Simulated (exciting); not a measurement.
# Electron–core-hole interaction in the Cu L₃ spectrum of LuCuS2, part 3 of 3

Wanted: the near-edge spectrum and the bound core excitons at the Cu L₃ edge of LuCuS2.

exciting sodium; X-ray absorption, core-level Bethe-Salpeter equation, exchange and statically screened direct term, Tamm-Dancoff, all-electron LAPW+lo LDA.

So far. Step 5 (Independent particles): Maxima (height): 0.6 eV (0.70), 3.9 eV (0.54), 6.3 eV (0.52), 8.4 eV (0.47) and 19.6 eV (0.46); 3 lower ones aren't listed. Against the singlet run the r.m.s. difference is 27 %. Moving the earlier curve by +0.7 eV leaves 13 %. The highest maximum lies at 0.6 eV (0.70), against -0.2 eV (1.00). Step 6 (Exchange alone): Maxima (height): 0.6 eV (0.70), 3.9 eV (0.54), 6.3 eV (0.52), 8.4 eV (0.47) and 19.6 eV (0.46); 3 lower ones aren't listed.

### Step 7. A changed run

In this try the input is made faulty on purpose, to show what that does.

input.xml

```
<input>
  <title>LuCuS2</title>
  <structure speciespath="." autormt="false" epslat="1.0e-5">
    <crystal>
      <basevect>7.2375611404 0.0000000000 0.0000000000</basevect>
      <basevect>-3.6187805701 6.2679118090 0.0000000000</basevect>
      <basevect>0.0000000000 0.0000000000 11.4627111372</basevect>
    </crystal>
    <species speciesfile="Lu.xml" rmt="2.300">
      <atom coord="0.3333333333 0.6666666667 0.0028656000"/>
    </species>
    <species speciesfile="Cu.xml" rmt="2.240">
      <atom coord="0.6666666667 0.3333333333 0.3976766000"/>
    </species>
    <species speciesfile="S.xml" rmt="1.938">
      <atom coord="0.0000000000 0.0000000000 0.2690279400"/>
      <atom coord="0.6666666667 0.3333333333 0.7734298600"/>
    </species>
  </structure>
  <groundstate do="skip" xctype="LDA_PW" ngridk="5 5 2" rgkmax="7" gmaxvr="14" nempty="8" swidth="0.001" maxscl="100" epsengy="1e-5"/>
  <xs xstype="BSE" ngridk="4 4 2" ngridq="4 4 2" vkloff="0.097 0.273 0.493" rgkmax="7" nempty="7" gqmax="3" lmaxapwwf="5" lmaxemat="3" broad="0.01654" tevout="true">
    <energywindow intv="32.929 34.546" points="440"/>
    <screening screentype="full" nempty="59"/>
    <BSE xas="true" xasspecies="2" xasatom="1" xasedge="L3" bsetype="singlet" nstlxas="1 3"/>
    <qpointset>
      <qpoint>0 0 0</qpoint>
    </qpointset>
    <plan>
      <doonly task="writepmatxs"/>
      <doonly task="scrcoulint"/>
    </plan>
  </xs>
</input>
```

input.xml for the exchange start (cutoff and plan only)

```
  gqmax="2"
  <plan>
    <doonly task="exccoulint"/>
  </plan>
```

input.xml for the last start (plan only)

```
  <plan>
    <doonly task="bse"/>
  </plan>
```

Started as:

```sh
OMP_NUM_THREADS=1 mpirun -n 2 exciting
OMP_NUM_THREADS=1 mpirun -n 2 exciting
OMP_NUM_THREADS=2 exciting
```

Numbers of over 12 decimals in the logs are rounded to 6 here.

Output:

```text
| EXCITING SODIUM started for task writepmatxs ( 320)                          =
Info(writepmatxs): Momentum matrix elements finished
| EXCITING SODIUM started for task scrcoulint ( 440)                           =
Info(scrcoulintlauncher): Setting up screened Coulomb interaction matrix W.
Info(scrcoulintlauncher): Using momentum transfer vectors from list :   1 to  1
Info(scrcoulintlauncher): Calculating screened Coulomb interaction matrix W
Info(scrcoulintlauncher): Momentum transfer list index: iqmt=  1
[...]
Info(setup_bse_block): Setting up RR part of hamiltonian
Info(setup_bse_block): Singlet spin state
Info(bse): Diagonalizing RR Hamiltonian (TDA)
Info(bse): Invoking Lapack routine ZHEEVR
       384 eigen solutions found in the interval:
         i1=       1 i2=     384
Info(bse): Writing excition energies and oscillator strengths to text file.
Info(makespectrum_dist): Making spectrum using formula for coupling with time reversed AR basis.
Info(makespectrum_dist): Using formalism for vanishing momentum transfer.
Info(writederived): Writing quantities derived from the macroscopic dielectric function.
Info(bselauncher): Spectrum finished for iqmt=  1
Info(bselauncher): All done for BSE type singlet
```

It took 2.7 min on 2 MPI ranks of Intel Xeon Platinum 8488C (Sapphire Rapids), shared host.

The input has a fault: far too few conduction bands in the BSE. The spectrum differs from the singlet run by 79 % r.m.s. The highest maximum lies at -0.2 eV (0.79), against -0.2 eV (1.00). Transitions to the missing bands are absent and can't mix into the lines that are left.

| E (eV) | first run | this run |
| --- | --- | --- |
| -4.0 | 0.03 | 0.02 |
| -3.0 | 0.05 | 0.03 |
| -2.0 | 0.09 | 0.06 |
| -1.0 | 0.30 | 0.22 |
| 0.0 | 0.94 | 0.75 |
| 1.0 | 0.64 | 0.44 |
| 2.0 | 0.56 | 0.30 |
| 3.0 | 0.54 | 0.09 |
| 4.0 | 0.50 | 0.03 |
| 5.0 | 0.51 | 0.02 |
| 6.0 | 0.52 | 0.01 |
| 7.0 | 0.44 | 0.01 |
| 8.0 | 0.44 | 0.01 |
| 9.0 | 0.36 | 0.00 |
| 10.0 | 0.35 | 0.00 |
| 11.0 | 0.41 | 0.00 |
| 12.0 | 0.31 | 0.00 |
| 13.0 | 0.33 | 0.00 |
| 14.0 | 0.37 | 0.00 |
| 15.0 | 0.37 | 0.00 |
| 16.0 | 0.35 | 0.00 |
| 17.0 | 0.37 | 0.00 |
| 18.0 | 0.35 | 0.00 |
| 19.0 | 0.40 | 0.00 |
| 20.0 | 0.32 | 0.00 |

### Step 8. The levels of theory side by side

| level | curve passes 0.15 (eV) | highest maximum (eV) | its height |
| --- | --- | --- | --- |
| IP | -0.7 | 0.6 | 0.70 |
| RPA | -0.7 | 0.6 | 0.70 |
| singlet | -1.4 | -0.2 | 1.00 |

| E (eV) | IP | RPA | singlet |
| --- | --- | --- | --- |
| -4.0 | 0.02 | 0.02 | 0.03 |
| -3.0 | 0.03 | 0.03 | 0.05 |
| -2.0 | 0.05 | 0.05 | 0.09 |
| -1.0 | 0.11 | 0.10 | 0.30 |
| 0.0 | 0.49 | 0.49 | 0.94 |
| 1.0 | 0.64 | 0.64 | 0.64 |
| 2.0 | 0.57 | 0.57 | 0.56 |
| 3.0 | 0.49 | 0.49 | 0.54 |
| 4.0 | 0.53 | 0.53 | 0.50 |
| 5.0 | 0.42 | 0.42 | 0.51 |
| 6.0 | 0.50 | 0.50 | 0.52 |
| 7.0 | 0.48 | 0.48 | 0.44 |
| 8.0 | 0.45 | 0.45 | 0.44 |
| 9.0 | 0.41 | 0.41 | 0.36 |
| 10.0 | 0.35 | 0.35 | 0.35 |
| 11.0 | 0.39 | 0.39 | 0.41 |
| 12.0 | 0.39 | 0.39 | 0.31 |
| 13.0 | 0.29 | 0.29 | 0.33 |
| 14.0 | 0.36 | 0.36 | 0.37 |
| 15.0 | 0.40 | 0.40 | 0.37 |
| 16.0 | 0.35 | 0.35 | 0.35 |
| 17.0 | 0.38 | 0.38 | 0.37 |
| 18.0 | 0.42 | 0.42 | 0.35 |
| 19.0 | 0.43 | 0.43 | 0.40 |
| 20.0 | 0.41 | 0.41 | 0.32 |

### Step 9. Outcome

| Item | Value |
| --- | --- |
| absorber and edge | Cu L₃, atom 2 |
| surroundings | 1 S at 2.28 Å and 3 S at 2.34 Å (distorted tetrahedral, site symmetry 3m) |
| first bright state | -0.39 eV from the Kohn–Sham onset, on this mesh |
| highest maximum | -0.2 eV |
| cost of the BSE run | 18 min on 2 MPI ranks of Intel Xeon Platinum 8488C (Sapphire Rapids), shared host; the last task ran on as many threads |

What this shows: Is a core exciton bound? Undecided on this mesh: the first bright state (over 5 % of the brightest) lies at -0.39 eV from the Kohn–Sham onset and at -0.45 eV from the lowest bare transition of its own mesh. Exchange alone changes the independent-particle spectrum by 0.2 % r.m.s. With 32 k points the binding energies are rough, and fine structure above the first lines is partly noise of the mesh. The kernel cutoff is low for a compact core orbital, so the effect of exchange is a lower bound. The zero comes from the unshifted 5×5×2 ground-state mesh; it is exact only where the band minimum lies on that mesh. The conduction states carry no spin here, so the exchange coupling to the spinor core hole is only partly held. This core level is treated alone, with no coupling to its spin–orbit partner. The Kohn–Sham onset, 908 eV, is no photon energy (tabulated edge of the element: 932.7 eV): the scale needs a rigid shift. Bands and screening come from semilocal DFT, whose small gap overscreens. Vibrations and energy-dependent lifetimes are left out. The structure is a Materials Project entry, computed there, and may be a hypothetical form.

[Banner, clock and machine lines of the logs are left out without a mark of their own.]

[Logs are printed without paths, hosts, clocks, repeated set-up lines and the standing remarks that a program may print on its own settings, such as how far it seeks lower states.]

[Hosts, paths, dates, database ids (printed as entryN), source tags and the programs' standing remarks are cut or masked in the printed files.]
